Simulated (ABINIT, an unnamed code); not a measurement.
# Na2H6Pt (Fm-3m): Bethe-Salpeter spectra with ABINIT, part 2 of 4

Wanted: excitons and ε₂ of Na2H6Pt (Fm-3m), with cost.

ABINIT 10.8.3.22 (patched build) and the unnamed code; LDA and many-body steps on it, plane waves. Known limits of the many-body steps: not at the basis limit; no spin polarisation; d states lean on the start; no spin-orbit coupling; coarse k mesh; bindings not settled in the k mesh.

So far. Step 4 (Self-energy, 2×2×2 mesh, 67 bands, screening to 98 eV): The gap on the mesh goes from 3.34 eV to 5.48 eV, a correction of +2.14 eV. Step 5 (Excitons): The lowest state lies at 5.222 eV, 1.030 eV under the direct gap.

### 6. Triplet (no exchange term)

Level of this step: Bethe-Salpeter equation on LDA with a scissors shift, plane waves, norm-conserving pseudopotentials (ABINIT).

run.abi reads:

```
acell 3*1.0 Angstrom
rprim 
  0.000000000000 3.629315950000 3.629315950000
  3.629315950000 0.000000000000 3.629315950000
  3.629315950000 3.629315950000 0.000000000000
ntypat 3
znucl 11 1 78
natom 9
typat 1 1 2 2 2 2 2 2 3
xred 
  0.750000000000 0.750000000000 0.750000000000
  0.250000000000 0.250000000000 0.250000000000
  0.774464350000 0.774464350000 0.225535650000
  0.225535650000 0.774464350000 0.225535650000
  0.774464350000 0.225535650000 0.225535650000
  0.225535650000 0.225535650000 0.774464350000
  0.774464350000 0.225535650000 0.774464350000
  0.225535650000 0.774464350000 0.774464350000
  0.000000000000 0.000000000000 0.000000000000
pp_dirpath "pseudos"
pseudos "Na.upf, H.upf, Pt.upf"
ecut 38
ngkpt 2 2 2
nshiftk 1
shiftk 0 0 0
kptopt 1
chksymbreak 0
istwfk *1
occopt 1
irdwfk 1
optdriver 99
bs_calctype 1
mbpt_sciss 2.137 eV
bs_loband 16
nband 23
bs_exchange_term 0
bs_coulomb_term 11
bs_coupling 0
bs_algorithm 1
bs_freq_mesh 0 10 0.1 eV
zcut 0.15 eV
ecuteps 3.6
ecutwfn 19
inclvkb 2
irdscr 1
indata_prefix "in"
outdata_prefix "out"
tmpdata_prefix "tmp"
```

The run is started by

```bash
> abinit run.abi > log
```

Numbers of over 12 decimals in the logs are rounded to 6 here.

The log of the run:

```text
.Version 10.8.3.22 of ABINIT. v10.8.2 released Aug 2026.

 Symmetries : space group Fm -3 m (#225); Bravais cF (face-center cubic)
[... echo of the input left out ...]
== DATASET  1 ==================================================================
-   mpi_nproc: 1, omp_nthreads: -1 (-1 if OMP is not activated)

--- !DatasetInfo
iteration_state: {dtset: 1, }
dimensions: {natom: 9, nkpt: 3, mband: 23, nsppol: 1, nspinor: 1, nspden: 1, mpw: 2637, }
cutoff_energies: {ecut:  19.0, pawecutdg:  -1.0, }
electrons: {nelect:   4.20000000E+01, charge:   0.00000000E+00, occopt:   1.00000000E+00, tsmear:   1.00000000E-02, }

 Exciton: Calculation of dielectric properties by solving the Bethe-Salpeter equation
 in frequency domain and reciprocal space on a transitions basis set.
 Based on a program developed by L. Reining, V. Olevano, F. Sottile,
 S. Albrecht, and G. Onida. Incorporated in ABINIT by M. Giantomassi.

.Using double precision arithmetic ; gwpc =  8

[... cell and pseudopotentials left out ...]
--------------------------------------------------------------------------------

 ==== K-mesh for the wavefunctions ====
 Number of points in the irreducible wedge :     3
[... list of points left out ...]
 Together with 48 symmetry operations and time-reversal symmetry
 yields     8 points in the full Brillouin Zone.

 ==== Q-mesh for the screening function ====
 Number of points in the irreducible wedge :     3
[... list of points left out ...]
 Together with 48 symmetry operations and time-reversal symmetry
 yields     8 points in the full Brillouin Zone.

 vcoul_init : cutoff-mode = AUXILIARY_FUNCTION
 q-points for optical limit:   1
     1)      0.000010    0.000020    0.000030
 setmesh: FFT mesh size selected  =    27x   27x   27
[...]
average of density, n =  0.064985
 r_s =    1.5430
 omega_plasma =   24.5902 [eV]

. Writing resonant excitonic Hamiltonian on file out_BSR; file size=   0.00 [Gb].
 Direct diagonalization of the resonant excitonic Hamiltonian, Matrix size= 96
. Using LAPACK sequential version.
 Excitonic eigenvalues in eV up to n=   32
   5.06195   5.07495   5.13651   5.22995   5.32516   5.32541   5.34250   5.49715
   5.52474   5.74611   5.75611   5.83954   5.91671   5.95991   6.02159   6.03358
   6.11032   6.21028   6.44545   6.68238   6.70626   6.72524   6.75566   6.76865
   6.90314   6.90440   6.90464   7.02162   7.02319   7.02341   7.06385   7.06441

 First excitonic eigenvalue=    5.06 [eV]
 Last  excitonic eigenvalue=   10.05 [eV]

 GW  direct gap       6.25  0.00 [eV]
 EXC direct gap       5.06  0.00 [eV]
 EXC binding energy   1.19  0.00 [eV]

 Excitonic eigenvalues up to the GW energy gap [eV]
  1 (  5.06  0.00)
  2 (  5.07  0.00)
  3 (  5.14  0.00)
[...]
17 (  6.11  0.00)
 18 (  6.21  0.00)

 Macroscopic dielectric function:
 omega [eV] <KS_RPA_nlf>  <GW_RPA_nlf>  <BSE>
   0.0000   3.6688   0.0000   2.8859   0.0000   3.4729   0.0000
   0.1000   3.6698   0.0032   2.8862   0.0011   3.4737   0.0024
   0.2000   3.6730   0.0064   2.8873   0.0021   3.4762   0.0049
[...]
0.8000   3.7386   0.0271   2.9090   0.0088   3.5261   0.0205
   0.9000   3.7579   0.0310   2.9152   0.0100   3.5407   0.0233

 Writing KS-RPA macroscopic dielectric function without local fields to file: out_RPA_NLF_MDF
 Writing GW-RPA macroscopic dielectric function without local fields to file: out_GW_NLF_MDF
 Writing EXC Macroscopic dielectric function to file: out_EXC_MDF

== END DATASET(S) ==============================================================
================================================================================

 -outvars: echo values of variables after computation  --------
           etotal      0.0000000000E+00
            nband          23
             nkpt           3
          spgroup         225
 [... the other variables as echoed above ...]

 Calculation completed.
```

The lowest triplet lies at 5.062 eV; without spin-orbit coupling triplets are dark, so no spectrum is read.

### 7. Beyond Tamm-Dancoff

Edit run.abi of step 6 so:

```diff
@@ -35,5 +35,5 @@
 nband 23
-bs_exchange_term 0
+bs_exchange_term 1
 bs_coulomb_term 11
-bs_coupling 0
+bs_coupling 1
 bs_algorithm 1
```

The run is started by

```bash
> abinit run.abi > log
```

The log of the run:

```text
.Version 10.8.3.22 of ABINIT. v10.8.2 released Aug 2026.

 Symmetries : space group Fm -3 m (#225); Bravais cF (face-center cubic)
[... echo of the input left out ...]
== DATASET  1 ==================================================================
-   mpi_nproc: 1, omp_nthreads: -1 (-1 if OMP is not activated)

--- !DatasetInfo
iteration_state: {dtset: 1, }
dimensions: {natom: 9, nkpt: 3, mband: 23, nsppol: 1, nspinor: 1, nspden: 1, mpw: 2637, }
cutoff_energies: {ecut:  19.0, pawecutdg:  -1.0, }
electrons: {nelect:   4.20000000E+01, charge:   0.00000000E+00, occopt:   1.00000000E+00, tsmear:   1.00000000E-02, }

 Exciton: Calculation of dielectric properties by solving the Bethe-Salpeter equation
 in frequency domain and reciprocal space on a transitions basis set.
 Based on a program developed by L. Reining, V. Olevano, F. Sottile,
 S. Albrecht, and G. Onida. Incorporated in ABINIT by M. Giantomassi.

.Using double precision arithmetic ; gwpc =  8

[... cell and pseudopotentials left out ...]
--------------------------------------------------------------------------------

 ==== K-mesh for the wavefunctions ====
 Number of points in the irreducible wedge :     3
[... list of points left out ...]
 Together with 48 symmetry operations and time-reversal symmetry
 yields     8 points in the full Brillouin Zone.

 ==== Q-mesh for the screening function ====
 Number of points in the irreducible wedge :     3
[... list of points left out ...]
 Together with 48 symmetry operations and time-reversal symmetry
 yields     8 points in the full Brillouin Zone.

 vcoul_init : cutoff-mode = AUXILIARY_FUNCTION
 q-points for optical limit:   1
     1)      0.000010    0.000020    0.000030
 setmesh: FFT mesh size selected  =    27x   27x   27
[...]
q = (  0.000000  0.000000  1.260414) [r.l.u.]
 q = (  0.000000  1.091550  1.091550) [r.l.u.]
 q = (  1.091550  0.000000  1.091550) [r.l.u.]
 q = (  1.091550  1.091550  0.000000) [r.l.u.]
 Number of electrons calculated from density =   41.9288; Expected =   42.0000
 average of density, n =  0.064985
 r_s =    1.5430
 omega_plasma =   24.5902 [eV]

. Writing resonant excitonic Hamiltonian on file out_BSR; file size=   0.00 [Gb].
. Writing coupling excitonic Hamiltonian on file out_BSC; file size=   0.00 [Gb].
. Direct diagonalization of the full excitonic Hamiltonian, Matrix size= 192
. Using LAPACK sequential version to solve FHv = ev with H positive definite.
 First excitonic eigenvalue:    5.23 [eV].
 Last  excitonic eigenvalue:   10.28 [eV].

 GW  direct gap       6.25  0.00 [eV]
 EXC direct gap       5.23  0.00 [eV]
 EXC binding energy   1.02  0.00 [eV]

 Excitonic eigenvalues up to the GW energy gap [eV]
 97 (  5.23  0.00)
 98 (  5.29  0.00)
 99 (  5.29  0.00)
[...]
110 (  6.10  0.00)
111 (  6.16  0.00)

 Macroscopic dielectric function:
 omega [eV] <KS_RPA_nlf>  <GW_RPA_nlf>  <BSE>
   0.0000   3.6688   0.0000   2.8859   0.0000   2.9849  -0.0000
   0.1000   3.6698   0.0032   2.8862   0.0011   2.9854   0.0015
   0.2000   3.6730   0.0064   2.8873   0.0021   2.9869   0.0031
[...]
0.8000   3.7386   0.0271   2.9090   0.0088   3.0180   0.0127
   0.9000   3.7579   0.0310   2.9152   0.0100   3.0270   0.0144

 Writing KS-RPA macroscopic dielectric function without local fields to file: out_RPA_NLF_MDF
 Writing GW-RPA macroscopic dielectric function without local fields to file: out_GW_NLF_MDF
 Writing EXC Macroscopic dielectric function to file: out_EXC_MDF

== END DATASET(S) ==============================================================
================================================================================

 -outvars: echo values of variables after computation  --------
           etotal      0.0000000000E+00
            nband          23
             nkpt           3
          spgroup         225
 [... the other variables as echoed above ...]

 Calculation completed.
```

This step gave:

```yaml
direct_gap_of_the_transition_levels: 6.252 eV
transitions_in_the_window: 96
lowest_state: 5.23 eV
binding_of_the_lowest_state_below_the_direct_gap: 1.022 eV
coulomb_term_of_one_mesh_cell: 1.089 eV
```

The binding is 0.94 times the screened Coulomb term of one mesh cell (1.09 eV), so it is not shown settled.

The lowest state lies at 5.230 eV, 1.022 eV under the direct gap.

Mean over the three Cartesian directions of q; broadening 0.15 eV; transition window only. Limits: finite bands, cutoff and mesh; no spin polarisation; d states lean on the start; no spin-orbit coupling; coarse k mesh; exciton not shown settled in the k mesh. ε₂ against photon energy; read off at these points:

```
photon energy (eV)      BSE  no electron-hole interaction  Kohn-Sham, no shift
              0.00        0                             0                    0
              0.30   0.0046                       0.00323              0.00963
              0.50  0.00773                       0.00543               0.0163
              0.80   0.0127                       0.00883               0.0271
              1.10    0.018                        0.0124               0.0394
              1.40   0.0239                        0.0163               0.0540
              1.60   0.0284                        0.0191               0.0656
              1.90   0.0360                        0.0237               0.0875
              2.20   0.0451                         0.029                0.118
              2.40   0.0523                        0.0330                0.145
              2.70   0.0657                          0.04                0.205
              3.00   0.0834                        0.0484                0.309
              3.20   0.0986                        0.0551                0.432
              3.50    0.129                        0.0675                0.843
              3.80    0.176                        0.0835                 2.50
              4.10    0.255                         0.105                 12.6
              4.30    0.342                         0.125                 5.36
              4.60    0.601                         0.166                 1.96
              4.90     1.39                         0.231                 3.48
              5.10     3.36                         0.301                 5.25
              5.40     13.3                         0.495                 6.23
              5.70     3.00                          1.02                 21.1
              5.90     1.85                          2.11                 9.47
              6.20     3.13                          11.4                 2.25
              6.40     5.72                          6.71                 1.28
              6.50     4.45                          3.83                 1.04
              6.80     8.21                          1.94                0.776
              7.00     18.5                          2.98                0.891
              7.30     4.20                          4.52                 2.63
              7.60     1.35                          8.57                 3.86
              7.80    0.871                          22.0                 1.33
              8.10    0.650                          6.67                0.908
              8.40    0.942                          1.84                0.331
              8.60     2.29                          1.12                0.220
              8.80     4.08                         0.839                0.165
              8.90     2.65                         0.786                0.146
              9.20    0.768                          1.01                0.108
              9.50    0.892                          3.84               0.0843
              9.70    0.414                          4.78                0.073
             10.00    0.184                          1.08               0.0601
```

### 8. RPA with local fields (no direct term)

Edit run.abi of step 7 so:

```diff
@@ -33,9 +33,9 @@
 mbpt_sciss 2.137 eV
-bs_loband 16
-nband 23
+bs_loband 14
+nband 27
 bs_exchange_term 1
-bs_coulomb_term 11
-bs_coupling 1
-bs_algorithm 1
-bs_freq_mesh 0 10 0.1 eV
+bs_coulomb_term 0
+bs_coupling 0
+bs_algorithm 2
+bs_freq_mesh 0 12 0.1 eV
 zcut 0.15 eV
@@ -45,2 +45,4 @@
 irdscr 1
+bs_haydock_niter 300
+bs_haydock_tol -0.02 0
 indata_prefix "in"
```

The run is started by

```bash
> abinit run.abi > log
```

The log of the run:

```text
.Version 10.8.3.22 of ABINIT. v10.8.2 released Aug 2026.

 Symmetries : space group Fm -3 m (#225); Bravais cF (face-center cubic)
[... echo of the input left out ...]
== DATASET  1 ==================================================================
-   mpi_nproc: 1, omp_nthreads: -1 (-1 if OMP is not activated)

--- !DatasetInfo
iteration_state: {dtset: 1, }
dimensions: {natom: 9, nkpt: 3, mband: 27, nsppol: 1, nspinor: 1, nspden: 1, mpw: 2637, }
cutoff_energies: {ecut:  19.0, pawecutdg:  -1.0, }
[...]
0.1000   4.5736   0.0037   3.5974   0.0013   3.3316   0.0010
   0.2000   4.5772   0.0073   3.5987   0.0026   3.3325   0.0020
[...]
0.8000   4.6522   0.0309   3.6247   0.0105   3.3522   0.0080
   0.9000   4.6741   0.0353   3.6322   0.0119   3.3579   0.0090

== END DATASET(S) ==============================================================
================================================================================

 -outvars: echo values of variables after computation  --------
           etotal      0.0000000000E+00
            nband          27
             nkpt           3
          spgroup         225
 [... the other variables as echoed above ...]

 Calculation completed.
```

This step gave:

```
direct gap of the transition levels : 6.252 eV
transitions in the window           : 384
```

The ε₂ has structure finer than the step of the table below, so its rows give means over 0.5 eV, whole bins alone (the curve runs from 0 to 11.9 eV). Peaks (eV: height): BSE 6.30: 8.06, 8.20: 20.2, 8.90: 12.4, 9.70: 5.53, 10.70: 4.86; no electron-hole interaction 6.30: 11.7, 7.80: 22.3, 8.80: 10.6, 9.60: 7.38, 10.60: 5.56; Kohn-Sham, no shift 4.10: 12.6, 5.70: 21.4, 6.70: 10.6, 7.50: 7.45, 8.40: 5.38.

Mean over the three Cartesian directions of q; broadening 0.15 eV; transition window only. Limits: finite bands, cutoff and mesh; no spin polarisation; d states lean on the start; no spin-orbit coupling; coarse k mesh. The ε₂ by photon energy; means over each step:

| photon energy (eV) | BSE | no electron-hole interaction | Kohn-Sham, no shift |
| --- | --- | --- | --- |
| 0.5 | 0.00491 | 0.00652 | 0.0188 |
| 1.0 | 0.0101 | 0.0134 | 0.0401 |
| 1.5 | 0.0158 | 0.0211 | 0.0677 |
| 2.0 | 0.0225 | 0.0302 | 0.109 |
| 2.5 | 0.0306 | 0.0416 | 0.180 |
| 3.0 | 0.0410 | 0.0567 | 0.344 |
| 3.5 | 0.0554 | 0.0781 | 1.02 |
| 4.0 | 0.0768 | 0.111 | 7.23 |
| 4.5 | 0.112 | 0.169 | 3.27 |
| 5.0 | 0.184 | 0.293 | 4.22 |
| 5.5 | 0.396 | 0.706 | 12.1 |
| 6.0 | 2.29 | 4.99 | 7.92 |
| 6.5 | 4.41 | 5.39 | 5.99 |
| 7.0 | 1.35 | 3.50 | 4.00 |
| 7.5 | 2.05 | 8.18 | 4.90 |
| 8.0 | 10.6 | 12.2 | 2.10 |
| 8.5 | 8.15 | 4.45 | 3.99 |
| 9.0 | 7.43 | 5.74 | 1.64 |
| 9.5 | 3.53 | 4.68 | 0.500 |
| 10.0 | 2.66 | 2.40 | 0.654 |
| 10.5 | 3.09 | 3.83 | 0.831 |
| 11.0 | 1.81 | 2.25 | 1.20 |
| 11.5 | 1.35 | 0.604 | 1.10 |

### 9. Dielectric constant by perturbation theory

This step: unnamed code; DFT, LDA, linear response to an electric field, plane waves, PAW.

ε∞ sets how strongly the crystal screens. Perturbation theory gives it with local fields and without a sum over empty bands.

input.yaml reads:

```yaml
crystal:
  lattice:
    - [0.0, 3.62931595, 3.62931595]
    - [3.62931595, 0.0, 3.62931595]
    - [3.62931595, 3.62931595, 0.0]
  atoms:
    - { symbol: Na, position: [0.75, 0.75, 0.75] }
    - { symbol: Na, position: [0.25, 0.25, 0.25] }
    - { symbol: H, position: [0.77446435, 0.77446435, 0.22553565] }
    - { symbol: H, position: [0.22553565, 0.77446435, 0.22553565] }
    - { symbol: H, position: [0.77446435, 0.22553565, 0.22553565] }
    - { symbol: H, position: [0.22553565, 0.22553565, 0.77446435] }
    - { symbol: H, position: [0.77446435, 0.22553565, 0.77446435] }
    - { symbol: H, position: [0.22553565, 0.77446435, 0.77446435] }
    - { symbol: Pt, position: [0.0, 0.0, 0.0] }
kpoints:
  mp_grid: { grid: [6, 6, 6] }
hamiltonian:
  xc: lda
scf:
  occupations: { method: fixed }
dielectric: {}
```

The run is started by

```bash
> dft run input.yaml --threads 1 --pin off --max-ram 1382MiB --backend cpu --events-out ev --progress --plain --runs-dir out
```

The log of the run:

```text
Engine: dft, aarch64-unknown-linux-gnu
Pseudopotentials: kind: paw
Pseudopotential: Na, paw, valence charge 9, recommended cutoff 420 eV (normal), Na.paw
Pseudopotential: H, paw, valence charge 1, recommended cutoff 420 eV (normal), H.paw
Pseudopotential: Pt, paw, valence charge 18, recommended cutoff 420 eV (normal), Pt.paw
Functional definition: SPW92
  exchange = slater_x
  correlation = pw_c
[...]
site 5:
[...]
site 6:
[...]
site 7:
[...]
-0.00000   -0.00000    0.14254
    site 8:
        -0.87156    0.00000    0.00000
         0.00000   -0.87156   -0.00000
         0.00000    0.00000   -0.87156
  Z* charge neutrality: 3.903e-4 e pre-enforcement
  solved inside a basis spanned on kpoints, on 6×6×6 k-points, its susceptibility summed on 10×10×10: ε∞ is read to err by 8.0e-3, Z* by 1.9e-2 e (field_mesh: kpoints solves on kpoints); Z* is corrected for what the basis lacks
[key lines of the parts left out:]
SCF converged after 8 iterations
Free energy (F): -15275.480994 eV
Fermi energy:    2.329907 eV
```

Run time: 74 s. Hardware: 1 thread; peak memory 0.62 GiB.

The field response gives a mean ε∞ of 3.46, which the model screening below takes as its input.

[end of part 2 of 4]

[Paths, hosts, dates, memory and timing lines, banners, echoed tables and standing remarks are left out of the program output.]

[Logs are printed without paths, hosts, clocks, repeated set-up lines and the standing remarks that a program may print on its own settings, such as how far it seeks lower states.]

[Runs of the session that timed out or met a known fault of the program may be left out.]

[Hosts, paths, dates, database ids (printed as entryN), source tags and the programs' standing remarks are cut or masked in the printed files.]

[G0W0 gaps are taken among the corrected bands and points alone; a level outside them can change the order at an edge.]

[Where the unnamed code stands beside ABINIT at settings called matched, ABINIT's density can come from a denser mesh and the files from another edition; pairs whose starting gaps differed by over 0.03 eV were left out, so agreement reads better than it is.]
